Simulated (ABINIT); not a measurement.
Ba2CaMoO6 (Fm-3m), treated twice.

It takes space group Fm-3m (No. 225, cubic). The conventional cell has a = 8.380 Å, b = 8.380 Å, c = 8.380 Å, α = 90.00°, β = 90.00°, γ = 90.00°. Ba has 12 O at 2.97 Å nearest. Ca has 6 O at 2.28 Å nearest. Nearest to Mo lie 6 O at 1.91 Å. Nearest to O lie 1 Mo at 1.91 Å and 1 Ca at 2.28 Å and 4 Ba at 2.97 Å. Farther neighbours and most contacts between anions are not listed.

```
Ba Ca Mo O
1.0
     0.00000    4.19006    4.19006
     4.19006    0.00000    4.19006
     4.19006    4.19006    0.00000
Ba Ca Mo O
2 1 1 6
Direct
  0.25000 0.25000 0.25000
  0.75000 0.75000 0.75000
  0.00000 0.00000 0.00000
  0.50000 0.50000 0.50000
  0.72814 0.27186 0.27186
  0.27186 0.72814 0.27186
  0.27186 0.72814 0.72814
  0.72814 0.27186 0.72814
  0.27186 0.27186 0.72814
  0.72814 0.72814 0.27186
```

The cell and positions come from the Crystallography Open Database and are kept as given unless a step says otherwise. Spin-orbit coupling is left out unless a run names it.

The first (ABINIT, G0W0 on LDA, norm-conserving files, 2×2×2 mesh, 219 bands, screening to 130.6 eV, Godby-Needs plasmon pole) moved the gap on the mesh from 2.13 eV to 3.71 eV.

**Question.** What gap does the second give (ABINIT, evGW0 on LDA, norm-conserving files, 2×2×2 mesh, 219 bands, screening to 130.6 eV, Godby-Needs plasmon pole, carried to self-consistency)?

3.92 eV, that is +0.21 eV from the first. Updating the levels in G widens the gap a little.

The 2×2×2 mesh is coarse for this cell, which bears on the long-range parts of exchange and screening.

The many-body steps are scalar-relativistic: spin-orbit coupling is not in them.

Measured cost of this study's runs, whether or not they are used above (ABINIT, LDA, Ba2CaMoO6, 10 atoms, cutoff 36 Ha), all on 8 MPI ranks of Arm Neoverse V1, shared host:

| run | k-mesh | bands | screening cutoff | frequencies | runs | wall time |
| --- | --- | --- | --- | --- | --- | --- |
| SCF | 4×4×4 | – | – | – | 1 | 42 s |
| states at fixed density | 2×2×2 | 239 | – | – | 1 | 2.3 min |
| screening | 2×2×2 | 219 | 4.8 Ha | plasmon pole | 1 | 65 s |
| G0W0 self-energy | 2×2×2 | 219 | 4.8 Ha | plasmon pole | 1 | 23 s |
| evGW0 self-energy, one cycle | 2×2×2 | 219 | 4.8 Ha | plasmon pole | 3 | 2.4 min each |

Each time is that of one step. Some steps read the files of earlier runs, which need not all be listed here.

[Paths, hosts, dates, memory and timing lines, banners, echoed tables and standing remarks are left out of the program output.]

[Logs are printed without paths, hosts, clocks, repeated set-up lines and the standing remarks that a program may print on its own settings, such as how far it seeks lower states.]

[Runs of the session that timed out or met a known fault of the program may be left out.]

[Hosts, paths, dates, database ids (printed as entryN), source tags and the programs' standing remarks are cut or masked in the printed files.]

[G0W0 gaps are taken among the corrected bands and points alone; a level outside them can change the order at an edge.]

[Where the unnamed code stands beside ABINIT at settings called matched, ABINIT's density can come from a denser mesh and the files from another edition; pairs whose starting gaps differed by over 0.03 eV were left out, so agreement reads better than it is.]
